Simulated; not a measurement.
# From PBE to G0W0: As2O3 (layers cut from the bulk crystal), part 2 of 2

Aim: the quasiparticle gap of As2O3 (layers cut from the bulk crystal), starting from PBE.

PBE, then G0W0 on it, plane waves, PAW. Known limits of the many-body steps: finite bands, screening cutoff and k mesh; no spin-orbit coupling in G0W0; screening cutoff under 40 eV in some runs.

So far. Step 2 (The PBE band structure): Over mesh and path the gap is 3.971 eV, from k = Γ to k = (0.500, 0.000, 0.000). The least direct gap found is 4.027 eV, at k = (0.500, 0.000, 0.000). The program's warnings for this run: xc potential rough in thin density. Step 3 (G0W0 on the 2×4×1 mesh): Over all 6 irreducible mesh points the G0W0 gap is 6.590 eV, from k = Γ to k = (-0.500, 0.000, 0.000). The PBE gap of this run on the mesh is 3.971 eV.

## (4) Spin-orbit coupling in PBE

This run has two-component orbitals with spin-orbit coupling.

This step: DFT, PBE with spin-orbit coupling, plane waves, PAW; PAW set soft_1.

input.yaml

```yaml
crystal:
  lattice:
    - [8.1980609223, 0.0, 0.0]
    - [0.0, 4.6331609726, 0.0]
    - [0.0, 0.0, 27.5]
  atoms:
    - { symbol: As, position: [0.9488585396, 0.2116718492, 0.4605879414] }
    - { symbol: O, position: [0.1648331366, 0.1516713981, 0.4609818847] }
    - { symbol: O, position: [0.876744529, 0.8542996462, 0.4772318831] }
    - { symbol: As, position: [0.5269211592, 0.6654450571, 0.4830646558] }
    - { symbol: O, position: [0.4713715781, 0.0441320493, 0.4865871534] }
    - { symbol: O, position: [0.3421022779, 0.5441320493, 0.5134128466] }
    - { symbol: As, position: [0.2865526968, 0.1654450571, 0.5169353442] }
    - { symbol: O, position: [0.936729327, 0.3542996462, 0.5227681169] }
    - { symbol: O, position: [0.6486407194, 0.6516713981, 0.5390181153] }
    - { symbol: As, position: [0.8646153164, 0.7116718492, 0.5394120586] }
  periodic: [true, true, false]
kpoints:
  mp_grid: { grid: [2, 4, 1] }
  band_path:
    path: [[0.0, 0.0, 0.0], [0.5, 0.0, 0.0], [0.5, 0.5, 0.0], [0.0, 0.5, 0.0]]
    npoints: 1
hamiltonian:
  xc: pbe
  pseudopotentials: { kind: paw_fr, paw: { folder: soft_1 } }
scf:
  occupations: { method: fixed }
  n_extra_bands: 14
magnetization:
  noncollinear: true
  spin_orbit: true
output:
  eigenvalues: true
  write_density: true
  write_potential: true
  elf: true
  volumetric_format: npy
```

On the command line:

```
$ dft run input.yaml --threads 8 --pin off --max-ram 17510MiB --backend cpu --events-out ev --progress --plain --runs-dir out
```

Numbers of over 12 decimals in the logs are rounded to 6 here.

The program printed:

```text
[...]
non-collinear run that drives no moment, with spin-orbit: no starting moment large enough to seed its density (crystal.atoms[].spin), no starting occupations that ask for one, no magnetisation constraint and no magnetic field, so the semilocal B_xc is pinned to zero
Crystal: 10 atoms, lattice volume = 1044.531 Å³
Basis set: ecut = 420 eV, 20439 PW (Γ)
Bands: 110, of which v1, the nominal top of the filled ones, is band 96 counted from 1 (95 counted from 0)
Symmetry: 2 space group operations + 2 with time reversal
[...]
k-points: 6 of 8 (time reversal used)
Projection manifold: j_resolved (fully-relativistic pseudo-atomic orbitals)
[...]
SCF iter   1: F=—  HF=-22836.180598 eV  |F-HF|=—  |Δ(HF+E_count)|=         —  Δρ=5.79e-2  dr2=3.52e1  dr2_m=0.00e0 (ungated)  ethr=3.10e-3  |M|=0.00e0 ∫|m|=0.00e0 μB  |m|>n=0.0e0 m-floor=0.0e0 τ_xc=0.0e0  β_m=0.30  ⟨swp⟩=6.2  Hψ=2754  notcnv=0  defer=56
[...]
spin=Noncollinear: Resta preconditioning applied to the charge; magnetization (m_x, m_y, m_z) channels mix plain (no charge-response kernel on spin).
SCF iter   2: F=—  HF=-22827.174448 eV  |F-HF|=—  |Δ(HF+E_count)|=    9.01e0  Δρ=1.65e-2  dr2=1.93e0  dr2_m=0.00e0 (ungated)  ethr=3.10e-3  |M|=0.00e0 ∫|m|=0.00e0 μB  |m|>n=0.0e0 m-floor=0.0e0 τ_xc=0.0e0  β_m=0.33  ⟨swp⟩=3.8  Hψ=1339  notcnv=0  defer=54
[...]
SCF iter  11: F=-22826.796421 eV  HF=-22826.796421 eV  |F-HF|=2.52e-9  |Δ(HF+E_count)|=   8.22e-8  Δρ=6.16e-7  dr2=4.42e-9  dr2_m=0.00e0 (ungated)  ethr=1.04e-10  |M|=0.00e0 ∫|m|=0.00e0 μB  |m|>n=0.0e0 m-floor=0.0e0 τ_xc=0.0e0  ⟨swp⟩=21.2  Hψ=3701  notcnv=0
SCF 1 converged in 11 iterations: F = -22826.796421 eV  dr2 = 4.42e-9
[...]
SCF converged after 11 iterations
Magnetization: |M| = 0.0000 μB,  M = (+0.0000, +0.0000, +0.0000) μB
Absolute magnetization: 0.0000 μB (∫|m|)
  site 0: m = (+0.0000, +0.0000, +0.0000) μB, |m| = 0.0000 μB  (R = 0.74 Å)
  site 1: m = (+0.0000, +0.0000, +0.0000) μB, |m| = 0.0000 μB  (R = 0.74 Å)
  site 2: m = (+0.0000, +0.0000, +0.0000) μB, |m| = 0.0000 μB  (R = 0.75 Å)
  site 3: m = (+0.0000, +0.0000, +0.0000) μB, |m| = 0.0000 μB  (R = 0.75 Å)
  site 4: m = (+0.0000, +0.0000, +0.0000) μB, |m| = 0.0000 μB  (R = 0.75 Å)
  site 5: m = (+0.0000, +0.0000, +0.0000) μB, |m| = 0.0000 μB  (R = 0.75 Å)
  site 6: m = (+0.0000, +0.0000, +0.0000) μB, |m| = 0.0000 μB  (R = 0.75 Å)
  site 7: m = (+0.0000, +0.0000, +0.0000) μB, |m| = 0.0000 μB  (R = 0.75 Å)
  site 8: m = (+0.0000, +0.0000, +0.0000) μB, |m| = 0.0000 μB  (R = 0.74 Å)
  site 9: m = (+0.0000, +0.0000, +0.0000) μB, |m| = 0.0000 μB  (R = 0.74 Å)
Free energy (F): -22826.796421 eV
[...]
Internal energy: -22826.796421 eV  (E = F + TS)
E sigma→0 (E₀):  -22826.796421 eV
Fermi energy:    -6.189904 eV
[...]
--- Band table (eV; the first three rows and the last of 6) ---
  k-point 0: bands = [... 92 lower, -6.8971, -6.8971, -6.1899, -6.1899, -2.1236, -2.1236, -1.8142 (-1.8142°), -1.8142 (-1.8142°), ... 10 higher]
  k-point 1: bands = [... 92 lower, -6.9541, -6.9505, -6.4616, -6.4584, -1.9085, -1.8985, -1.8743, -1.8505, ... 10 higher]
  k-point 2: bands = [... 92 lower, -6.7860, -6.7860, -6.7855, -6.7855, -1.8038, -1.8038, -1.7984, -1.7984, ... 10 higher]
  k-point 5: bands = [... 92 lower, -6.7963, -6.7963, -6.7795, -6.7795, -2.0166, -2.0166, -1.9910, -1.9910, ... 10 higher]
  ° read free of the cell's end (the report's vacuum.weakly_bound_levels)
```

Run time: 95 s. Hardware: 8 threads of Arm Neoverse V1, shared host; peak memory 8.9 GiB.

This step gave:

```
gap                             : 3.937 eV
valence top at                  : Γ
conduction bottom at            : X
least direct gap                : 3.994 eV
cell height                     : 27.5 Å
thickness between outer atoms   : 2.168 Å
ionisation potential (top face) : 6.190 eV
electron affinity (top face)    : 2.253 eV
```

Over mesh and listed points the gap is 3.937 eV, from k = Γ to k = (0.500, 0.000, 0.000). The least direct gap found is 3.994 eV, at k = (0.500, 0.000, 0.000). PBE+SOC against PBE: 3.937 − 3.971 = −0.034 eV, with the same mesh, set of files (read in its fully relativistic form for the spin-orbit run) and cutoff, and both edges at the same k points. The spin-orbit run sees mesh and listed points alone, so its gap is an upper bound: the coupling can move an edge off these points, the more so as this crystal has no centre of inversion, and the change over the zone, its sign included where it is small, is not known. The program's warnings for this run: xc potential rough in thin density.

## (5) Side by side

Each gap is the least one over the points named; times are wall times on shared hosts, not benchmarks. A G0W0 time includes the run's own self-consistent start. Runs with listed points see these and the mesh alone, so an edge that moves elsewhere is missed. Rows marked * are further runs, not shown as steps, whose inputs differ from the G0W0 step on the same start in the columns given; solver thresholds can differ too. Symmetry makes (0.500, 0.000, 0.000) and (-0.500, 0.000, 0.000) one point.

```
    level   mesh       files, cutoff  bands summed, screening                         points  gap (eV)  valence top       conduction bottom  least direct gap (eV)     time
      PBE  2×4×1  soft_1 PAW, 420 eV                        -                  mesh and path     3.971            Γ   (0.500, 0.000, 0.000)                  4.027     25 s
  PBE+SOC  2×4×1  soft_1 PAW, 420 eV                        -         mesh and listed points     3.937            Γ   (0.500, 0.000, 0.000)                  3.994     95 s
G0W0@PBE*  2×4×1  soft_1 PAW, 420 eV               399, 28 eV  all 6 irreducible mesh points     6.796            Γ  (-0.500, 0.000, 0.000)                  6.842  2.4 min
 G0W0@PBE  2×4×1  soft_1 PAW, 420 eV               886, 50 eV  all 6 irreducible mesh points     6.590            Γ  (-0.500, 0.000, 0.000)                  6.645   13 min
```

## (6) Outcome

| Property | Result |
| --- | --- |
| PBE gap over mesh and path | 3.971 eV, from k = Γ to k = (0.500, 0.000, 0.000) |
| G0W0@PBE gap over all 6 irreducible mesh points | 6.590 eV, from k = Γ to k = (-0.500, 0.000, 0.000) |
| PBE+SOC gap over mesh and listed points | 3.937 eV |
| GW settings | 2×4×1 mesh, 838 empty bands, screening to 50 eV, PAW set soft_1 files |
| known limits | finite bands, screening cutoff and k mesh; no spin-orbit coupling in G0W0; screening cutoff under 40 eV in some runs |

Over all 6 irreducible mesh points the G0W0 gap is 6.590 eV, from k = Γ to k = (-0.500, 0.000, 0.000). The PBE gap of this run on the mesh is 3.971 eV. Other states bound it: the two that bound the G0W0 gap lie 3.998 eV apart in PBE, so state for state the correction is 6.590 − 3.998 = +2.592 eV, while gap against gap it is 6.590 − 3.971 = +2.619 eV. The valence state moves by −7.191 − (−6.189) = −1.002 eV and the conduction state by −0.601 − (−2.191) = +1.590 eV, on the run's own scale; how far single levels stand from their limit in bands is not shown. Both edges that PBE shows over mesh and path lie at k points where levels were corrected. Levels at other points were not corrected, so a lower G0W0 gap elsewhere in the zone is not ruled out. From 399 bands and 28 eV to 886 bands and 50 eV the gap moves by 6.590 − 6.796 = −0.206 eV; bands and screening cutoff rise together, so their parts are not told apart. Two runs can't test a law of convergence, so the limit is not known. PBE+SOC against PBE: 3.937 − 3.971 = −0.034 eV, with the same mesh, set of files (read in its fully relativistic form for the spin-orbit run) and cutoff, and both edges at the same k points. The spin-orbit run sees mesh and listed points alone, so its gap is an upper bound: the coupling can move an edge off these points, the more so as this crystal has no centre of inversion, and the change over the zone, its sign included where it is small, is not known. What spin-orbit coupling does to the G0W0 levels was not computed, so no sum with the G0W0 gap is formed. The G0W0 runs are scalar-relativistic. No pair of G0W0 runs that differ in the mesh alone is shown (2×4×1 is a supercell whose nearest images lie 16 Å apart), so the error from the mesh is not known here. G0W0 is shown with one set of atomic data (soft_1 PAW), so the error from the files is not known here. A screening cutoff under 40 eV is crude: G0W0@PBE with 399 bands at 28 eV.

[Paths, hosts, dates, memory and timing lines, banners, echoed tables and standing remarks are left out of the program output.]

[Logs are printed without paths, hosts, clocks, repeated set-up lines and the standing remarks that a program may print on its own settings, such as how far it seeks lower states.]

[Runs of the session that timed out or met a known fault of the program may be left out.]

[Cells called generated may have been cut or substituted from an entry of the Crystallography Open Database or the Materials Project.]

[Hosts, paths, dates, database ids (printed as entryN), source tags and the programs' standing remarks are cut or masked in the printed files.]
